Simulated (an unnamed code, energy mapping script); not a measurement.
# EuGe3Rh: J from the energies of magnetic orders, part 2 of 2

Wanted: the magnetic order of EuGe3Rh, its couplings and an estimate of its ordering temperature, by PBE+U (6 eV).

PBE with U = 6 eV on Eu f, ortho-atomic projectors; plane waves, U on orthogonalised atomic orbitals unless named otherwise, collinear spin, no spin–orbit coupling.

So far. Step 8 (Order 5: parallel, cell C of 10 atoms): The run ends ferromagnetic. For each magnetic atom its energy differs from the parallel run of the first cell by -1.09 meV, an error that one common reference would have brought in. Step 9 (Compensated +− start in cell C (10 atoms)): The run ends antiferromagnetic, 2.21 meV a magnetic atom below the parallel order of its cell (energies taken at zero occupation width, not the printed F).

## Step 10: Order 7: parallel, cell D of 15 atoms

Input file input.yaml:

```yaml
crystal:
  lattice:
    - [0.0, -4.40983394, 0.0]
    - [-4.40983394, 0.0, 0.0]
    - [2.20491697, 2.20491697, -15.10500573]
  atoms:
    - { symbol: Eu, position: [0.66601439, 0.66601439, 0.33202878], spin: 7.0 }
    - { symbol: Eu, position: [0.332681057, 0.332681057, 0.665362113], spin: 7.0 }
    - { symbol: Eu, position: [0.999347723, 0.999347723, 0.998695447], spin: 7.0 }
    - { symbol: Ge, position: [0.585243777, 0.085243777, 0.170487553] }
    - { symbol: Ge, position: [0.251910443, 0.751910443, 0.503820887] }
    - { symbol: Ge, position: [0.91857711, 0.41857711, 0.83715422] }
    - { symbol: Ge, position: [0.085243777, 0.585243777, 0.170487553] }
    - { symbol: Ge, position: [0.751910443, 0.251910443, 0.503820887] }
    - { symbol: Ge, position: [0.41857711, 0.91857711, 0.83715422] }
    - { symbol: Ge, position: [0.47115362, 0.47115362, 0.94230724] }
    - { symbol: Ge, position: [0.137820287, 0.137820287, 0.275640573] }
    - { symbol: Ge, position: [0.804486953, 0.804486953, 0.608973907] }
    - { symbol: Rh, position: [0.5504111, 0.5504111, 0.1008222] }
    - { symbol: Rh, position: [0.217077767, 0.217077767, 0.434155533] }
    - { symbol: Rh, position: [0.883744433, 0.883744433, 0.767488867] }
magnetization:
  spin_polarized: true
kpoints:
  mp_grid: { grid: [7, 7, 7] }
hamiltonian:
  xc: pbe
  hubbard:
    sites:
      - { species: Eu, l: f, u_eff: 6.0 }
      - { site: 0, l: f, u_eff: 6.0, starting_ns: [{ spin: up, occupation_matrix: eu1_major }, { spin: down, occupation_matrix: eu1_minor }] }
      - { site: 1, l: f, u_eff: 6.0, starting_ns: [{ spin: up, occupation_matrix: eu1_major }, { spin: down, occupation_matrix: eu1_minor }] }
      - { site: 2, l: f, u_eff: 6.0, starting_ns: [{ spin: up, occupation_matrix: eu1_major }, { spin: down, occupation_matrix: eu1_minor }] }
    projectors: ortho-atomic
    occupation_matrices:
      eu1_major:
        matrix:
          - [0.988, 0.0, 0.0, 0.0, 0.0, 0.0, 0.0]
          - [0.0, 0.991, 0.0, 0.0, 0.0, -0.003, 0.0]
          - [0.0, 0.0, 0.991, 0.0, 0.0, 0.0, 0.003]
          - [0.0, 0.0, 0.0, 0.991, 0.0, 0.0, 0.0]
          - [0.0, 0.0, 0.0, 0.0, 0.986, 0.0, 0.0]
          - [0.0, -0.003, 0.0, 0.0, 0.0, 0.99, 0.0]
          - [0.0, 0.0, 0.003, 0.0, 0.0, 0.0, 0.99]
      eu1_minor:
        matrix:
          - [0.002, 0.0, 0.0, 0.0, 0.0, 0.0, 0.0]
          - [0.0, 0.001, 0.0, 0.0, 0.0, 0.0, 0.0]
          - [0.0, 0.0, 0.001, 0.0, 0.0, 0.0, 0.0]
          - [0.0, 0.0, 0.0, 0.002, 0.0, 0.0, 0.0]
          - [0.0, 0.0, 0.0, 0.0, 0.002, 0.0, 0.0]
          - [0.0, 0.0, 0.0, 0.0, 0.0, 0.001, 0.0]
          - [0.0, 0.0, 0.0, 0.0, 0.0, 0.0, 0.001]
scf:
  occupations: { method: fermi_dirac, width: 0.1 }
output:
  eigenvalues: true
```

The run is started by

```sh
> dft run input.yaml --threads 4 --pin off --max-ram 8192MiB --backend cpu --events-out ev --progress --plain --runs-dir out
```

Elapsed: 3.6 min, on 4 threads of Arm Neoverse V2, shared host; peak memory 3.3 GiB; 14 min of CPU time.

The run ends ferromagnetic. For each magnetic atom its energy differs from the parallel run of the first cell by 2.78 meV, an error that one common reference would have brought in.

## Step 11: Uncompensated ++− start in cell D (15 atoms)

This order reverses 0 of the 4 neighbours at 4.41 Å, 5.33 of the 8 neighbours at 5.92 Å and 0 of the 4 neighbours at 6.24 Å, counted for an average magnetic atom.

Changes to input.yaml since step 10:

```diff
@@ -8,3 +8,3 @@
     - { symbol: Eu, position: [0.332681057, 0.332681057, 0.665362113], spin: 7.0 }
-    - { symbol: Eu, position: [0.999347723, 0.999347723, 0.998695447], spin: 7.0 }
+    - { symbol: Eu, position: [0.999347723, 0.999347723, 0.998695447], spin: -7.0 }
     - { symbol: Ge, position: [0.585243777, 0.085243777, 0.170487553] }
@@ -32,3 +32,3 @@
       - { site: 1, l: f, u_eff: 6.0, starting_ns: [{ spin: up, occupation_matrix: eu1_major }, { spin: down, occupation_matrix: eu1_minor }] }
-      - { site: 2, l: f, u_eff: 6.0, starting_ns: [{ spin: up, occupation_matrix: eu1_major }, { spin: down, occupation_matrix: eu1_minor }] }
+      - { site: 2, l: f, u_eff: 6.0, starting_ns: [{ spin: up, occupation_matrix: eu1_minor }, { spin: down, occupation_matrix: eu1_major }] }
     projectors: ortho-atomic
```

Elapsed: 3.7 min, on 4 threads; peak memory 3.3 GiB; 14 min of CPU time.

The run ends ferrimagnetic, 2.21 meV a magnetic atom below the parallel order of its cell (energies taken at zero occupation width, not the printed F).

## Step 12: Parallel start in cell E (15 atoms)

This run holds the same structure in another cell (b 4.410 → 5.922 Å, c 15.424 → 12.319 Å, α 98.2 → 85.4°, β 98.2 → 79.7°, γ 90.0 → 68.1°).

Input file input.yaml:

```yaml
crystal:
  lattice:
    - [4.40983394, 0.0, 0.0]
    - [2.20491697, -2.20491697, -5.03500191]
    - [2.20491697, 11.02458485, -5.03500191]
  atoms:
    - { symbol: Eu, position: [0.00195683, 0.996738617, 0.999347723], spin: 7.0 }
    - { symbol: Eu, position: [0.00195683, 0.663405283, 0.332681057], spin: 7.0 }
    - { symbol: Eu, position: [0.00195683, 0.33007195, 0.66601439], spin: 7.0 }
    - { symbol: Ge, position: [0.74426867, 0.59288555, 0.91857711] }
    - { symbol: Ge, position: [0.74426867, 0.259552217, 0.251910443] }
    - { symbol: Ge, position: [0.74426867, 0.926218883, 0.585243777] }
    - { symbol: Ge, position: [0.24426867, 0.426218883, 0.085243777] }
    - { symbol: Ge, position: [0.24426867, 0.09288555, 0.41857711] }
    - { symbol: Ge, position: [0.24426867, 0.759552217, 0.751910443] }
    - { symbol: Ge, position: [0.58653914, 0.022434767, 0.804486953] }
    - { symbol: Ge, position: [0.58653914, 0.689101433, 0.137820287] }
    - { symbol: Ge, position: [0.58653914, 0.3557681, 0.47115362] }
    - { symbol: Rh, position: [0.3487667, 0.418722167, 0.883744433] }
    - { symbol: Rh, position: [0.3487667, 0.085388833, 0.217077767] }
    - { symbol: Rh, position: [0.3487667, 0.7520555, 0.5504111] }
magnetization:
  spin_polarized: true
kpoints:
  mp_grid: { grid: [8, 8, 8] }
hamiltonian:
  xc: pbe
  hubbard:
    sites:
      - { species: Eu, l: f, u_eff: 6.0 }
      - { site: 0, l: f, u_eff: 6.0, starting_ns: [{ spin: up, occupation_matrix: eu1_major }, { spin: down, occupation_matrix: eu1_minor }] }
      - { site: 1, l: f, u_eff: 6.0, starting_ns: [{ spin: up, occupation_matrix: eu1_major }, { spin: down, occupation_matrix: eu1_minor }] }
      - { site: 2, l: f, u_eff: 6.0, starting_ns: [{ spin: up, occupation_matrix: eu1_major }, { spin: down, occupation_matrix: eu1_minor }] }
    projectors: ortho-atomic
    occupation_matrices:
      eu1_major:
        matrix:
          - [0.988, 0.0, 0.0, 0.0, 0.0, 0.0, 0.0]
          - [0.0, 0.991, 0.0, 0.0, 0.0, -0.003, 0.0]
          - [0.0, 0.0, 0.991, 0.0, 0.0, 0.0, 0.003]
          - [0.0, 0.0, 0.0, 0.991, 0.0, 0.0, 0.0]
          - [0.0, 0.0, 0.0, 0.0, 0.986, 0.0, 0.0]
          - [0.0, -0.003, 0.0, 0.0, 0.0, 0.99, 0.0]
          - [0.0, 0.0, 0.003, 0.0, 0.0, 0.0, 0.99]
      eu1_minor:
        matrix:
          - [0.002, 0.0, 0.0, 0.0, 0.0, 0.0, 0.0]
          - [0.0, 0.001, 0.0, 0.0, 0.0, 0.0, 0.0]
          - [0.0, 0.0, 0.001, 0.0, 0.0, 0.0, 0.0]
          - [0.0, 0.0, 0.0, 0.002, 0.0, 0.0, 0.0]
          - [0.0, 0.0, 0.0, 0.0, 0.002, 0.0, 0.0]
          - [0.0, 0.0, 0.0, 0.0, 0.0, 0.001, 0.0]
          - [0.0, 0.0, 0.0, 0.0, 0.0, 0.0, 0.001]
scf:
  occupations: { method: fermi_dirac, width: 0.1 }
output:
  eigenvalues: true
```

Wall time 8 min (4 threads); peak memory 7.5 GiB.

The run was stopped unfinished when the time set aside for it ran out, so what it printed is not taken as a result.

## Step 13: From energies to couplings

Each energy difference is a sum of couplings weighted by the pairs that the order reverses. A few near shells are fitted to the differences by least squares. Energies are those extrapolated to zero occupation width, not the free energies F.

The orders side by side; each is measured from the parallel order in the same cell and on the same mesh:

```csv
order,atoms,energy (meV a magnetic atom),moments (μB),moments kept as typed,"opposed neighbours at 4.41, 5.92, 6.24 Å"
parallel in cell A,10,0.00,6.90,yes,"0, 0, 0"
compensated +− in cell A,10,-2.47,6.90,yes,"2, 4, 4"
parallel in cell B,10,0.00,6.90,yes,"0, 0, 0"
compensated +− in cell B,10,-3.30,6.90,yes,"0, 8, 0"
parallel in cell C,10,0.00,6.90,yes,"0, 0, 0"
compensated +− in cell C,10,-2.21,6.91,yes,"4, 4, 0"
parallel in cell D,15,0.00,6.90,yes,"0, 0, 0"
uncompensated ++− in cell D,15,-2.21,6.90,yes,"0, 5.33, 0"
```

Couplings from the energies, with E = −Σ J e·e over ordered pairs:

```csv
pair,distance (Å),neighbours,J (meV)
Eu–Eu,4.41,4,-0.0702
Eu–Eu,5.92,8,-0.206
Eu–Eu,6.24,4,-0.0676
```

These orders cannot tell some unfitted shells from fitted ones: the value at 5.92 Å holds J(5.92) + 2 J(8.60); other unfitted shells add to the values wholly or in part. No temperature is drawn.

Limits of this fit: the parallel runs differ by 11 meV between cells, so mesh or basis is not converged; 1 of the orders did not finish or lost their signs.

## Step 14: Outcome

| Property | Result |
| --- | --- |
| lowest order tried | compensated +− in cell B |
| largest fitted value (a combination of shells), Eu–Eu at 5.92 Å | -0.206 meV |

**Reading.** Of the orders tried, EuGe3Rh prefers the order “compensated +− in cell B” under PBE+U (6 eV), with 0 of 4 neighbours at 4.41 Å, 8 of 8 neighbours at 5.92 Å and 0 of 4 neighbours at 6.24 Å opposed. The largest fitted value is -0.21 meV, at 5.92 Å. It is a combination of shells that these orders cannot split, so neither its size nor its sign can be laid on that pair alone. The orders also reverse pairs at 8.60 Å, which are not fitted, so the fitted values hold their part too. No fitted order reverses the pairs at 8.82 Å, so their coupling is unknown and is set to zero in the model. The 4 differences hold only 3 independent equations for a pair model, so the fit of 3 couplings has none to spare and its small miss tests the pair form alone. In the fitted orders moments change by up to 0.1 % against the parallel run of the same cell, so their size stays put. Every order is gapless on its mesh at this level. In a metal exchange reaches farther, and a short model of fixed moments is less apt. With a near shell that the orders cannot separate, no temperature is given. The fit is in doubt: the parallel runs differ by 11 meV between cells, so mesh or basis is not converged. The couplings are then rough, the small ones most of all.

[Logs and program files are shortened in this print: banners, set-up blocks, solver, clock and traceback lines can be left out without a mark of their own.]

[Logs are printed without paths, hosts, clocks, repeated set-up lines and the standing remarks that a program may print on its own settings, such as how far it seeks lower states.]

[Hosts, paths, dates, database ids (printed as entryN), source tags and the programs' standing remarks are cut or masked in the printed files.]

[Where a cell is said to come from a database of computed structures, the database is the Materials Project.]
